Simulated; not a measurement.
## SnO (Romarchite, P4/nmm): mode 7 Eu against volume, fitted and tested on a withheld row

System: SnO (Romarchite, P4/nmm), 2 O and 2 Sn in the cell. From the study “SnO (Romarchite, P4/nmm): zone-centre modes under pressure”.

Method: DFT PBE+D3(BJ), scalar-relativistic, plane waves, PAW; PAW set soft_1. Settings shared by all rows: cutoff 420 eV. These are harmonic frequencies at zero temperature: anharmonic shifts, linewidths and thermal expansion are left out. Spin-orbit coupling is left out, which can matter for the heavy elements here. Only the zone centre was solved, so an instability at another wavevector cannot show here.

Each mode is tracked from rest by its pattern, and modes that stay within 0.3 cm⁻¹ of each other stand once; shape and atoms are relaxed in each cell where symmetry leaves them free.

The table, with one value held back:

```csv
volume (Å³/atom),mode 7 Eu (cm⁻¹)
15.765,286.30
16.115,278.77
16.466,?
16.816,265.72
17.166,260.15
17.342,257.50
17.517,255.10
17.867,250.76
18.217,246.91
18.568,243.59
```

**Question.** What mode 7 Eu should the row at volume = 16.466 Å³/atom hold? Fit a suitable law to the other rows.

**Law.** A mode obeys ln ω = const − γ ln V where its Grüneisen parameter γ is constant; over this range γ drifts, so a cubic in u = ln(V/17.342) is fitted. In symbols, ln ω = c0 + c1 u + c2 u² + c3 u³, with mode 7 Eu in cm⁻¹.

**Fit.** Least squares on 9 rows gives c0 = 5.55119, c1 = -0.95734, c2 = 1.8823 and c3 = 2.9666.

```csv
volume (Å³/atom),ln ω,computed,fit,computed − fit
15.765,5.6570,286.30,286.289,0.011
16.115,5.6304,278.77,278.775,-0.005
16.816,5.5824,265.72,265.702,0.018
17.166,5.5613,260.15,260.121,0.029
17.342,5.5510,257.50,257.544,-0.044
17.517,5.5417,255.10,255.129,-0.029
17.867,5.5245,250.76,250.734,0.026
18.217,5.5090,246.91,246.899,0.011
18.568,5.4955,243.59,243.599,-0.009
```

At u = 0 the slope gives γ = −c1 = 0.957, and γ changes by −2 c2 = -3.76 per unit of ln V.

**Prediction.** At volume = 16.466 Å³/atom, the fit gives ln ω = 5.6055, so the law predicts 271.906 cm⁻¹. The computed value is 271.91 cm⁻¹, within one unit of its last digit of the prediction. The row lies between fitted rows, so this is an interpolation.

Measured cost of this study's runs, whether or not they are used above (PBE+D3(BJ), SnO, 4 atoms, cutoff 420 eV), all on 8 threads of Arm Neoverse V1, shared host:

| run | k-mesh | runs | wall time |
| --- | --- | --- | --- |
| cell relaxation | 10×10×8 | 1 | 9.1 s |
| cell relaxation | 12×12×10 | 11 | 9.5 to 20 s each |
| DFPT phonons | 12×12×10 | 10 | 34 to 39 s each |

[Logs are printed without paths, hosts, clocks, repeated set-up lines and the standing remarks that a program may print on its own settings, such as how far it seeks lower states.]

[Hosts, paths, dates, database ids (printed as entryN), source tags and the programs' standing remarks are cut or masked in the printed files.]
